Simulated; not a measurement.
## Where S_O puts its levels in the gap of SiO2 (P3_121)

Wanted: the transition levels of a substitutional impurity in SiO2 (P3_121), from a cell of 72 host atoms with 1 O taken out and 1 S put in.

Method: place-levels on r2SCAN runs: charge-transition levels and formation energies with image-charge correction and potential alignment at the atomic sites; PAW set soft_1.

## (1) The starting structure

The cell holds 72 atoms: 24 Si, 47 O and 1 S. Cell: a = 9.842 Å, b = 9.842 Å, c = 10.833 Å, α = 90.0°, β = 90.0°, γ = 120.0°. It derives from SiO2 (space group P3_121). Nearest the centre at fractional (0.293, 0.428, 0.559): S14 at 0.00 Å, Si10 at 1.61 Å, Si30 at 1.62 Å, O16 at 2.62 Å, O34 at 2.62 Å, O9 at 2.62 Å, O35 at 2.64 Å, O4 at 2.65 Å.

As a file:

```xyz
72
Lattice="9.8422 0.0000 0.0000 -4.9211 8.5236 0.0000 0.0000 0.0000 10.8331" Properties=species:S:1:pos:R:3 pbc="T T T"
Si    1.3066    2.2631    0.0000
Si   -1.1539    1.9987    3.6110
Si    2.3079    0.0000    1.8055
O     0.3072    1.7610    4.2497
O     0.7818    3.6474    0.6387
O    -1.0891    3.1152    2.4442
O     1.3715    1.1466    1.1668
O     3.2424    0.6144    2.9723
O     2.7678    2.5008    4.7778
Si    1.3066    2.2631    5.4165
Si   -1.1539    1.9987    9.0276
Si    2.3079    0.0000    7.2220
O     0.3072    1.7610    9.6663
S     0.7818    3.6474    6.0552
O    -1.0891    3.1152    7.8608
O     1.3715    1.1466    6.5833
O     3.2424    0.6144    8.3889
O     2.7678    2.5008   10.1944
Si   -1.1539    6.5249    0.0000
Si   -3.6145    6.2605    3.6110
Si   -0.1527    4.2618    1.8055
O    -2.1533    6.0228    4.2497
O    -1.6787    7.9092    0.6387
O    -3.5496    7.3770    2.4442
O    -1.0891    5.4084    1.1668
O     0.7818    4.8762    2.9723
O     0.3072    6.7626    4.7778
Si   -1.1539    6.5249    5.4165
Si   -3.6145    6.2605    9.0276
Si   -0.1527    4.2618    7.2220
O    -2.1533    6.0228    9.6663
O    -1.6787    7.9092    6.0552
O    -3.5496    7.3770    7.8608
O    -1.0891    5.4084    6.5833
O     0.7818    4.8762    8.3889
O     0.3072    6.7626   10.1944
Si    6.2277    2.2631    0.0000
Si    3.7672    1.9987    3.6110
Si    7.2290    0.0000    1.8055
O     5.2283    1.7610    4.2497
O     5.7029    3.6474    0.6387
O     3.8320    3.1152    2.4442
O     6.2926    1.1466    1.1668
O     8.1635    0.6144    2.9723
O     7.6889    2.5008    4.7778
Si    6.2277    2.2631    5.4165
Si    3.7672    1.9987    9.0276
Si    7.2290    0.0000    7.2220
O     5.2283    1.7610    9.6663
O     5.7029    3.6474    6.0552
O     3.8320    3.1152    7.8608
O     6.2926    1.1466    6.5833
O     8.1635    0.6144    8.3889
O     7.6889    2.5008   10.1944
Si    3.7672    6.5249    0.0000
Si    1.3066    6.2605    3.6110
Si    4.7684    4.2618    1.8055
O     2.7678    6.0228    4.2497
O     3.2424    7.9092    0.6387
O     1.3715    7.3770    2.4442
O     3.8320    5.4084    1.1668
O     5.7029    4.8762    2.9723
O     5.2283    6.7626    4.7778
Si    3.7672    6.5249    5.4165
Si    1.3066    6.2605    9.0276
Si    4.7684    4.2618    7.2220
O     2.7678    6.0228    9.6663
O     3.2424    7.9092    6.0552
O     1.3715    7.3770    7.8608
O     3.8320    5.4084    6.5833
O     5.7029    4.8762    8.3889
O     5.2283    6.7626   10.1944
```

Known beforehand: the electronic dielectric constant, (2.49, 2.49, 2.52), and the static one, (4.64, 4.64, 4.86), computed on the host (DFPT, PBEsol, on the r2SCAN cell), and a cell off the functional's own equilibrium shifts the ionic part.

The cell's shortest repeat is 9.8 Å.

## (2) Charge states

A transition level is the Fermi level at which two charge states cost the same, so each charge needs its own total energy, at its own relaxed structure.

Each atom starts 0.05 Å or so off its site in a random direction. Forces are taken at one point at (¼, ¼, ¼). The cell holds 1 electron more than the neutral one, with a uniform background that keeps it neutral on the whole. The electron count is odd, so at least one spin is unpaired; this run locks the moment at 1 μB.

The sampling was tested on the host first: at the k-points planned (1x1x1 shifted 0.25 0.25 0.25) its energy lies 0.000 eV an atom from the dense-mesh value, under the bound of 0.02 eV set for this test; that bounds the host's error, not the defect's.

One of the inputs; charge, spin and start change from state to state.

File qm1_M1.relax/input.yaml:

```yaml
crystal:
  lattice:
    - [4.92110207, 0.0, 0.0]
    - [-2.46055103, 4.2617994, 0.0]
    - [0.0, 0.0, 5.41653476]
  atoms:
    - { symbol: Si, position: [0.53102872, 0.53102872, 0.0] }
    - { symbol: Si, position: [0.0, 0.46897128, 0.66666667] }
    - { symbol: Si, position: [0.46897128, 0.0, 0.33333333] }
    - { symbol: O, position: [0.26903805, 0.413213, 0.78458424] }
    - { symbol: O, position: [0.586787, 0.85582505, 0.11791757] }
    - { symbol: O, position: [0.14417495, 0.73096195, 0.4512509] }
    - { symbol: O, position: [0.413213, 0.26903805, 0.21541576] }
    - { symbol: O, position: [0.73096195, 0.14417495, 0.5487491] }
    - { symbol: O, position: [0.85582505, 0.586787, 0.88208243] }
  supercell: [2, 2, 2]
  defects: [{ substitution: { at: 13, symbol: S } }]
total_charge: -1
basis:
  ecutwfc: 500
  xc_grid: 2
hamiltonian:
  xc: r2scan
  pseudopotentials: { kind: paw, paw: { folder: soft_1 } }
kpoints:
  mp_grid: { grid: [1, 1, 1], shift: [0.25, 0.25, 0.25] }
magnetization:
  spin_polarized: true
  initial_magnetization: 1
  spin_locking: { lock_magnetization: hard }
scf:
  occupations: { method: fixed }
  max_iter: 100
output:
  forces: true
  charged_corrections: { epsilon: [2.49, 2.49, 2.52], static_epsilon: [4.64, 4.64, 4.86] }
relax:
  f_tol: 0.02
  max_steps: 80
  random_displacement: { amplitude: 0.05, seed: 2831 }
checkpoint:
  write: "../qm1_M1.relax.run"
  compress: false
  write_wavefunctions: true
  write_every: 100000
```

Launch:

```bash
dft run input.yaml --threads 4 --pin off --max-ram 7536MiB --backend cpu --events-out ev --progress --plain --runs-dir out
```

The relaxed structure is kept and the sampling changed to a 2×2×2 shifted mesh.

The run of this state that the levels use, under r2SCAN:

File qm1_M1.point/input.yaml:

```yaml
crystal:
  checkpoint: "../qm1_M1.relax.run"
  host: checkpoint
total_charge: -1
basis:
  ecutwfc: 500
  xc_grid: 2
hamiltonian:
  xc: r2scan
  pseudopotentials: { kind: paw, paw: { folder: soft_1 } }
kpoints:
  mp_grid: { grid: [2, 2, 2], shift: [0.5, 0.5, 0.5] }
magnetization:
  spin_polarized: true
  initial_magnetization: 1
  spin_locking: { lock_magnetization: hard }
scf:
  occupations: { method: fermi_dirac, width: 0.01 }
  max_iter: 100
output:
  forces: true
  eigenvalues: true
  charged_corrections:
    epsilon: [2.49, 2.49, 2.52]
    static_epsilon: [4.64, 4.64, 4.86]
    defect_position: [0.293394, 0.427913, 0.558959]
  eigenstates: { localisation: true }
  populations: true
  efg: {}
  band_densities: [{ bands: [v1, v1] }, { bands: [c1, c1] }]
  write_density: true
  write_potential: true
  volumetric_format: npy
  elf: true
checkpoint:
  read: "../qm1_M1.relax.run"
  write: "../qm1_M1.point.run"
  compress: false
  write_wavefunctions: false
  write_every: 100000
```

Relaxations under r2SCAN at one point at (¼, ¼, ¼); times on 4 threads of Arm Neoverse V2, shared host:

```
charge  moment (μB)  occupations    outcome  steps  largest displacement against the far atoms (Å)     time
    −1            1        fixed  converged      9                                            0.62    5 min
     0            0        fixed  converged      8                                            0.61  2.1 min
    +1            1        fixed  converged      9                                            0.63  5.6 min
```

Single points under r2SCAN at a 2×2×2 shifted mesh; times on 4 threads of Arm Neoverse V2, shared host:

| charge | moment (μB) | occupations | outcome | time |
| --- | --- | --- | --- | --- |
| −1 | 1 | fermi-dirac | converged | 4.5 min |
| 0 | 0 | fermi-dirac | converged | 89 s |
| +1 | 1 | fermi-dirac | converged | 3.2 min |

Distances (Å) from S14 to the nearest atoms after relaxation with r2SCAN:

```
charge  moment (μB)       1.       2.      3.      4.      5.      6.
    −1            1  Si 2.07  Si 2.09  O 2.82  O 2.93  O 2.93  O 3.07
     0            0  Si 2.07  Si 2.08  O 2.82  O 2.92  O 2.92  O 3.07
    +1            1  Si 2.17  Si 2.18  O 2.83  O 2.86  O 2.89  O 3.00
```

## (3) Levels against the band edges, r2SCAN

A charged cell interacts with its images and the background, and its potential has another zero than the host's. place-levels removes the first by a point-charge model, screened by the static dielectric constant since the ions have relaxed around the charge, and the second by comparing potentials at atoms far from the defect.

The host is a run of the defect-free crystal in the same cutoffs, grids and k-points, so that basis and sampling errors cancel in part in the differences. The host is run in a cell of 9 atoms on a matching mesh. Its band edges are searched through the zone by a band path, so the gap is smaller than, or equal to, that on the mesh. Chemical potentials are energies per atom of O (O2 molecule) and S (S12 rings, Pnnm, not the stable S8 form), run with the same functional and cutoff.

File levels.point.yaml:

```yaml
host:
  run: host.point.run
states: [qm1_M1.point.run, q0.point.run, qp1_M1.point.run]
geometry_from:
  qm1_M1.point.run: qm1_M1.relax.run
  q0.point.run: q0.relax.run
  qp1_M1.point.run: qp1_M1.relax.run
  host.point.run: host.relax.run
chemical_potentials:
  O:
    energy: -565.989614
    dataset: <sha256 of the dataset>
  S:
    energy: -905.804739
    dataset: "<sha256 of the dataset>"
epsilon: [2.49, 2.49, 2.52]
static_epsilon: [4.64, 4.64, 4.86]
vertical:
  - { from: qm1_M1.point.run, to: qm1_M1.point_neutral.run }
  - { from: qp1_M1.point.run, to: qp1_M1.point_neutral.run }
```

Launch:

```bash
dft place-levels levels.point.yaml -- --threads 4 --pin off --max-ram 7536MiB
```

Numbers of over 12 decimals in the logs are rounded to 6 here.

Output:

```text
[... repeated set-up lines and file paths are left out, and long positions are rounded to six places ...]
(+1/0) 0.851 eV above the valence edge, 5.751 eV under the conduction edge
(0/-1) 6.649 eV above the valence edge (+7.495 eV without the band-filling correction), in the conduction band
formation energy of charge +1: +3.443 eV with the Fermi level at the valence edge
formation energy of charge 0: +4.293 eV with the Fermi level at the valence edge
formation energy of charge -1: +10.943 eV with the Fermi level at the valence edge
vertical -1 to 0: no energy, since no alignment is typed
  the change from vertical[0].from (qm1_M1.point.run) to vertical[0].to (qm1_M1.point_neutral.run): by its potential at epsilon [2.49, 2.49, 2.52] it stands at 0.808 0.215 0.000, with an rms radius of about 6.3 Å (3.2 3.6 4.2 Å across the planes of the cell's [...]
vertical +1 to 0: no energy, since no alignment is typed
  the change from vertical[1].from (qp1_M1.point.run) to vertical[1].to (qp1_M1.point_neutral.run): by its potential at epsilon [2.49, 2.49, 2.52] it stands at 0.327 0.466 0.553, with an rms radius of about 1.3 Å (0.5 0.9 0.9 Å across the planes of the cell's [...]
  edges by r2scan, gap 6.602 eV; the host is sampled to repeats of 19.68 Å
  the defect's cells are sampled to repeats of 19.68 Å, like sampling
  charge +1: -43060.7856 eV with its correction of +0.554 eV, at epsilon [4.64, 4.64, 4.86], aligned at sites: +0.1061 eV, mean over 36 atomic sites at or beyond 4.92 Å from the defect at [0.2934, 0.4279, 0.5590], with -0.004423 for the charge's moments and [...]
  charge 0: +0.000 eV for its dipole among its images, +0.006 omitted
  charge -1: -43048.4191 eV with its correction of +0.132 eV, at epsilon [4.64, 4.64, 4.86], aligned at sites: +0.3160 eV, mean over 36 atomic sites at or beyond 4.92 Å from the defect at [0.2934, 0.4279, 0.5590], with +0.000000 for the charge's moments and [...]
  of states[2] (qp1_M1.point.run): its displacements don't fall off away from the defect: farther atoms stand 0.083 Å off the host's places. [...]
  of states[1] (q0.point.run): its displacements don't fall off away from the defect: farther atoms stand 0.047 Å off the host's places. [...]
  of states[0] (qm1_M1.point.run): it parts from the run at its places by a charge that spreads by about 3.6 Å along one vector (1.5 Å or more is wide), by its potential at epsilon [2.49, 2.49, 2.52], taken for that of held ions (one typed too small widens [...]
  of vertical[0].from (qm1_M1.point.run): its displacements don't fall off away from the defect: farther atoms stand 0.05 Å off the host's places. [...]
  of vertical[0].to (qm1_M1.point_neutral.run): its displacements don't fall off away from the defect: farther atoms stand 0.05 Å off the host's places. [...]
  of vertical[1].from (qp1_M1.point.run): its displacements don't fall off away from the defect: farther atoms stand 0.083 Å off the host's places. [...]
  of vertical[1].to (qp1_M1.point_neutral.run): its displacements don't fall off away from the defect: farther atoms stand 0.083 Å off the host's places. [...]
```

The job ended after 0.3 s (4 threads of Arm Neoverse V2, shared host).

Levels between the charges placed, in eV above the valence top:

|  | gap (eV) | (+1/0) | (0/−1) |
| --- | --- | --- | --- |
| r2SCAN | 6.60 | 0.85 | 6.65 |

Corrections by state:

```
charge  moment (μB)  image terms and alignment (eV)  band filling (eV)                               ε used  over the lowest of its charge, as the program ranks them, band filling apart (eV)
    +1          1.0                           0.554                  -  principal values (4.64, 4.64, 4.86)                                                                              0.000
     0          0.0                           0.000                  -                                    -                                                                              0.000
    −1          1.0                           0.132             -0.846  principal values (4.64, 4.64, 4.86)                                                                              0.000
```

The charged structures listed were also run neutral, and place-levels reads from each pair, by the potential or the spins, how wide the charge is by which they differ; that can be the carrier of either run.

```
charge  rms radius (Å)  spread where it is widest against the cell (Å)  wide from (Å)  reading
    +1             1.3                                            0.88           1.48   narrow
    −1             6.3                                            3.56           1.48     wide
```

The neutral runs of these pairs need not share the spin of the lowest neutral state, and very wide values only mean spread over the cell.

From the program's caveats on the states, each cut to its opening words:

- charge +1 (1 μB): its displacements don't fall off away from the defect: farther atoms stand 0.083 Å off the host's places
- charge +1 (1 μB), −1 (1 μB): flagged: stability check not made
- charge 0: its displacements don't fall off away from the defect: farther atoms stand 0.047 Å off the host's places
- charge −1 (1 μB): it parts from the run at its places by a charge that spreads by about 3.6 Å along one vector (1.5 Å or more is wide), by its potential at epsilon [2.49, 2.49, [...]
- charge −1 (1 μB): a band-filling correction moves a carrier to the host's band edge, which changes its energy by -0.846 eV
- charge −1 (1 μB): its alignment with the host at atomic sites is doubtful: the mean over the far sites moves by -0.0678 eV from their farther parts to their nearer, more than [...]
- charge −1 (1 μB): its displacements don't fall off away from the defect: farther atoms stand 0.05 Å off the host's places
- charge −1 (1 μB): its moments are held at its close (magnetization.spin_locking), by a field of 0.193 eV a Bohr magneton, and its energy and levels are of the state that this [...]

Chemical potentials of the elements' reference phases, run alike. Formation energy by charge state (elemental references; gap 6.60 eV):

```
charge  at valence top (eV)  at conduction bottom (eV)  correction included (eV)
    +1                 3.44                      10.04                      0.55
     0                 4.29                       4.29                      0.00
    −1                10.94                       4.34                     -0.71
```

```tsv
Fermi level (eV)	lowest formation energy (eV)
0.00	3.44
0.60	4.04
1.20	4.29
1.80	4.29
2.40	4.29
3.00	4.29
3.60	4.29
4.20	4.29
4.80	4.29
5.40	4.29
6.00	4.29
6.60	4.29
```

## (4) The same at the relaxations' own k-points

The relaxations' own energies give the levels at their sampling, for comparison.

File levels.relax_mesh.yaml:

```yaml
host:
  run: host.relax.run
states: [qm1_M1.relax.run, q0.relax.run, qp1_M1.relax.run]
chemical_potentials:
  O:
    energy: -565.989614
    dataset: <sha256 of the dataset>
  S:
    energy: -905.804739
    dataset: "<sha256 of the dataset>"
```

Launch:

```bash
dft place-levels levels.relax_mesh.yaml -- --threads 4 --pin off --max-ram 7536MiB
```

Output:

```text
(+1/0) 0.850 eV above the valence edge, 5.752 eV under the conduction edge
[...]
formation energy of charge +1: +3.444 eV with the Fermi level at the valence edge
formation energy of charge 0: +4.293 eV with the Fermi level at the valence edge
formation energy of charge -1: +10.942 eV with the Fermi level at the valence edge
  edges by r2scan, gap 6.602 eV; the host is sampled to repeats of 14.64 Å
[... the lines on each state left out ...]
```

Run time: 0.1 s. Hardware: 4 threads.

Levels between neighbouring charges, in eV above the valence top:

```csv
,gap (eV),(+1/0),(0/−1)
"one point at (¼, ¼, ¼)",6.60,0.85,6.65
a 2×2×2 shifted mesh,6.60,0.85,6.65
```

Going from one point at (¼, ¼, ¼) to a 2×2×2 shifted mesh moves the levels that carry no band-filling term by up to 0.00 eV and formation energies against the elements by up to 0.00 eV; band-filling terms, which differ between samplings, are in these energies.

## (5) Summary of results

```json
{
 "gap of the host": "6.60 eV (r2SCAN)",
 "level (plus 1/0)": "0.85 eV above the valence top",
 "level (0/minus 1)": "6.65 eV above the valence top, past the conduction bottom (7.50 eV above the valence top without the band-filling term)",
 "lowest of the charges placed, just above the valence top (0.02 eV)": "+1",
 "lowest of the charges placed, just below the conduction bottom (0.02 eV)": "0",
 "lowest formation energy at mid-gap of the charges run, elemental references": "4.29 eV"
}
```

Of the charges placed (−1, 0 and +1), the lowest changes at 0.85 eV (+1/0) above the valence top, in a gap of 6.60 eV. Charges above +1 were not placed, so these runs say nothing of levels that involve them. States placed: +1 at 1 μB; 0 at 0 μB; −1 at 1 μB. Other spin states or structures, where not listed, weren't placed. The program finds carriers beyond a band edge of the host and adds a band-filling term at charge −1 (-0.85 eV); steps to such a charge show no bound level, and a defect level inside a band would be read the same way. S is taken at its element; compounds, which aren't counted here, bound the chemical potentials and would shift these formation energies. Going from one point at (¼, ¼, ¼) to a 2×2×2 shifted mesh moves the levels that carry no band-filling term by up to 0.00 eV and formation energies against the elements by up to 0.00 eV; band-filling terms, which differ between samplings, are in these energies. The program doubts the alignment of potentials for at least one state, a sign that the cell is small. Keep in mind: r2SCAN makes the gap too small and tends to spread out bound carriers; where a gas molecule sets a chemical potential or the host's formation energy, its binding is uncorrected.

[Logs are printed without paths, hosts, clocks, repeated set-up lines and the standing remarks that a program may print on its own settings, such as how far it seeks lower states.]

[Hosts, paths, dates, database ids (printed as entryN), source tags and the programs' standing remarks are cut or masked in the printed files.]

[Where a table of states has a column of steps, it counts the stored structures, which are thinned; the runs took as many ionic steps or more.]

[A defect's name tells the site on which it was built; relaxed atoms can leave that site.]

[For some hosts the program warned that the k-mesh of the response run may be too coarse for force constants and the static dielectric constant; such warnings are not shown here.]
